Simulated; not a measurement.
# From J_ij to an ordering temperature, by hand: YTiO3

Given the computed couplings of YTiO3, work out by hand what they imply, and check the program's own numbers.

Main program and level: unnamed code; PBEsol with U = 3 eV on Ti d; plane-wave spin-polarised DFT, collinear, default PAW files, exchange couplings from one run's states.

**What experiment says.**

“Ferromagnetism and Lattice Distortions in the Perovskite YTiO3” (2008, arxiv:0812.1533) reports for YTiO3, orthorhombic GdFeO3-type perovskite, by capacitive dilatometry (floating-zone single crystal): ordering temperature (Curie temperature from extremum of slope of thermal expansion …) 26.8 ± 0.05 K.

In doubt: couplings from runs with rigid moments are approximate, which bears on exchange couplings and what follows from them.

**1. Set-up**

Symmetry: Pnma, No. 62, orthorhombic system. The conventional cell has a = 5.690 Å, b = 7.613 Å, c = 5.338 Å, α = 90.00°, β = 90.00°, γ = 90.00°. Y has 8 O at 2.24 to 2.69 Å nearest. Nearest to Ti lie 6 O at 2.02 to 2.08 Å. O has 2 Ti at 2.02 Å and 2 Y at 2.24 to 2.31 Å nearest. Nearest to O lie 2 Ti at 2.03 to 2.08 Å and 3 Y at 2.28 to 2.69 Å. Farther neighbours and most contacts between anions are not listed.

**2. What the run gave**

input.yaml reads:

```yaml
crystal:
  lattice:
    - [5.6901, 0.0, 0.0]
    - [0.0, 7.613, 0.0]
    - [0.0, 0.0, 5.3381]
  atoms:
    - { symbol: "Y", position: [0.07339, 0.25, 0.97895] }
    - { symbol: "Y", position: [0.42661, 0.75, 0.47895] }
    - { symbol: "Y", position: [0.57339, 0.25, 0.52105] }
    - { symbol: "Y", position: [0.92661, 0.75, 0.02105] }
    - { symbol: Ti, position: [0.5, 0.0, 0.0], spin: 0.7 }
    - { symbol: Ti, position: [0.0, 0.0, 0.5], spin: 0.7 }
    - { symbol: Ti, position: [0.0, 0.5, 0.5], spin: 0.7 }
    - { symbol: Ti, position: [0.5, 0.5, 0.0], spin: 0.7 }
    - { symbol: O, position: [0.45736, 0.25, 0.1209] }
    - { symbol: O, position: [0.04264, 0.75, 0.6209] }
    - { symbol: O, position: [0.95736, 0.25, 0.3791] }
    - { symbol: O, position: [0.54264, 0.75, 0.8791] }
    - { symbol: O, position: [0.30942, 0.05824, 0.69031] }
    - { symbol: O, position: [0.19058, 0.94176, 0.19031] }
    - { symbol: O, position: [0.80942, 0.44176, 0.80969] }
    - { symbol: O, position: [0.69058, 0.55824, 0.30969] }
    - { symbol: O, position: [0.69058, 0.94176, 0.30969] }
    - { symbol: O, position: [0.80942, 0.05824, 0.80969] }
    - { symbol: O, position: [0.19058, 0.55824, 0.19031] }
    - { symbol: O, position: [0.30942, 0.44176, 0.69031] }
magnetization:
  spin_polarized: true
kpoints:
  mp_grid: { grid: [6, 4, 6] }
  band_path:
    path:
      - [0.0, 0.0, 0.0]
      - [0.5, 0.0, 0.0]
      - [0.5, 0.5, 0.0]
      - [0.0, 0.0, 0.0]
      - [0.0, 0.0, 0.5]
      - [0.5, 0.5, 0.5]
      - [0.0, 0.5, 0.0]
    npoints: 11
hamiltonian:
  xc: pbesol
  hubbard:
    sites: [{ species: Ti, l: d, u_eff: 3.0, starting_ns: occupation_matrices }]
    projectors: ortho-atomic
scf:
  occupations: { method: fermi_dirac, width: 0.02 }
  lower_state_search: "off"
output:
  write_bands: true
  eigenstates:
    nscf_kmesh: { grid: [8, 6, 8] }
    top_band: c164
    exchange_couplings: { magnetic: [{ species: Ti }] }
checkpoint:
  read: ground.run
```

Started as:

```bash
$ dft run input.yaml --threads 32 --pin off --max-ram 92160MiB --backend cuda --events-out ev --progress --plain --runs-dir out --max-vram 78GiB
```

Numbers of over 12 decimals in the logs are rounded to 6 here.

The log of the run:

```text
Warning: checkpoint.read: this deck types DFT+U occupations (hamiltonian.hubbard.sites[].starting_ns) that are not shown to be those of the saved run. The run lays them and its moments on the saved charge alone, without the saved matrices and orbitals. Where it can, it adopts starting moments for atoms that the deck gives none. It can end on another state than the saved one. A deck that types no starting_ns takes the saved state as far as its other differences allow
[...]
k-point 47 ↓: bands = ["-44.1339", "-44.1339", "-44.1339", "-44.1339", "-29.5020", "-29.5020", "-29.5020", "-29.5020", "-21.2531", "-21.2531", "-21.2531", "-21.2531", "-20.2647", "-20.2647", "-20.2647", "-20.2647", "-20.1719", "-20.1719", "-20.1719", "-20.1719", "-10.2000", "-10.2000", "-10.2000", "-10.2000", "-9.7813", "-9.7813", "-9.7813", "-9.7813", "-9.5793", "-9.5793", "-9.5793", "-9.5793", "-5.7037", "-5.7037 [...]
Occupation matrices written to <dir>
[key lines of the parts left out:]
SCF converged after 13 iterations
```

Wall time 2.9 min (1 × NVIDIA GB200 with 32 threads of Arm Neoverse V2, shared host); peak memory 9.9 GiB; 18 min of CPU time.

This run about the ferromagnetic state, at constrained moments, gave the couplings below. The convention is E = −Σ J_ij e_i·e_j over ordered pairs of unit vectors, so every pair counts twice and J > 0 favours parallel moments. The Ti atoms that carry the moments see the same couplings, so one of them stands for all; s is +1 for neighbours whose moment is parallel in this state and −1 for opposed ones.

```
distance (Å)  neighbours z   s  J (meV)
        3.81             2  +1    0.964
        3.90             4  +1     1.56
        5.34             2  +1  -0.0553
        5.45             4  +1   0.0695
        5.45             4  +1  0.00556
```

Shells beyond 5.45 Å are left out: from this cut on the running sum stays, over the next shells, within 2.5 % of the sum out to 8.7 Å, so closeness to the program's value is partly built in; the exercise shows the formula.

**3. Mean-field temperature**

Replace the neighbours of one spin by their thermal mean, ⟨e_j⟩ = s_j m ẑ. Since each pair enters the energy twice, the spin feels E = −h e_z with h = 2 J₀ m and J₀ = Σ z s J. A classical unit vector in this field has m = L(h/k_BT), and the Langevin function starts as L(x) ≈ x/3. A solution with m ≠ 0 first appears where 2 J₀/(3 k_BT) = 1.

| distance (Å) | z × s × J | term (meV) | running J₀ (meV) | 2 J₀/3k_B (K) |
| --- | --- | --- | --- | --- |
| 3.81 | 2 × (+1) × (0.964) | 1.93 | 1.93 | 14.9 |
| 3.90 | 4 × (+1) × (1.56) | 6.24 | 8.17 | 63.2 |
| 5.34 | 2 × (+1) × (-0.0553) | -0.111 | 8.06 | 62.3 |
| 5.45 | 4 × (+1) × (0.0695) | 0.278 | 8.34 | 64.5 |
| 5.45 | 4 × (+1) × (0.00556) | 0.0222 | 8.36 | 64.7 |

With k_B = 0.08617 meV/K: T = 2 × 8.358 / (3 × 0.08617) = 64.7 K. The program, summing all shells, gives 65.5 K.

**4. A check against total energies**

The energy of a collinear order is −Σ z s J a spin, with the signs s of that order. Summed by program over every pair out to 8.7 Å, against the free energies of self-consistent runs at a smearing of 0.02 eV (meV a magnetic atom, above «ferro ++++»; q in fractions of the reciprocal vectors of the smallest cell):

| typed order | from the couplings | self-consistent | largest moment (μB) |
| --- | --- | --- | --- |
| antiferro ++−− | 4.02 | 3.54 | 0.66 |
| antiferro q=(1/2,0,1/2) +−+−+−−+ | 8.22 | 7.08 | 0.66 |
| antiferro q=(1/2,0,0) +−+−−+−+ | 10.9 | 9.38 | 0.65 |
| antiferro +−−+ | 13.1 | 11.0 | 0.64 |

**5. Results**

```
J₀ from the table                     : 8.36 meV
mean-field temperature by hand        : 64.7 K
mean-field temperature of the program : 65.5 K
```

**Reading.** The table gives J₀ = 8.36 meV and a mean-field temperature of 64.7 K, 1.2 % from the program's value. Summed by distance, the neighbours at 3.90 Å support the order most, with 6.24 meV. The couplings miss the energies of the other orders by up to 19 %; leaving out the last 1 Å of pairs moves the sums by up to 0.462 meV. Fluctuations lower the estimate: 43.1 K by Tyablikov, against 65.5 K in mean field. Possible causes of the miss against experiment: the U used is a customary value (see the range over U).

What this leaves open: The temperatures are classical; the common factor (S+1)/S = 3 would raise each of them and widen every miss. In sibling runs with other settings (the kind of rotation, the Hubbard U, the functional and Hund's J; 4 of 7 at rigid moments) the mean-field temperature, where this order stays the lowest by its couplings, runs from 36.3 to 451 K. This exercise is set only for crystals whose listed pairs give the program's mean-field value within 4 %, so that agreement is no test of the method. Temperatures are for classical spins of fixed length. The cell is a database entry; whether it is the phase that this substance takes at low temperature was not checked, so the results belong to this structure alone. The program's own search for lower states was off in the run that this rests on.

Computed beside measured:

```
                quantity  measured  mean field, by hand       Tyablikov
ordering temperature (K)      26.8      64.7 (+141.3 %)  43.1 (+60.9 %)
```

Measured values from arxiv:0812.1533 (2008).

How well it matches: For the ordering temperature, of the levels listed nearest comes Tyablikov (+60.9 %) and farthest mean field, by hand (+141.3 %). No cell relaxation is part of this session.

[Logs and program files are shortened in this print: banners, set-up blocks, solver, clock and traceback lines can be left out without a mark of their own.]

[Logs are printed without paths, hosts, clocks, repeated set-up lines and the standing remarks that a program may print on its own settings, such as how far it seeks lower states.]

[Hosts, paths, dates, database ids (printed as entryN), source tags and the programs' standing remarks are cut or masked in the printed files.]

[Where a cell is said to come from a database of computed structures, the database is the Materials Project.]
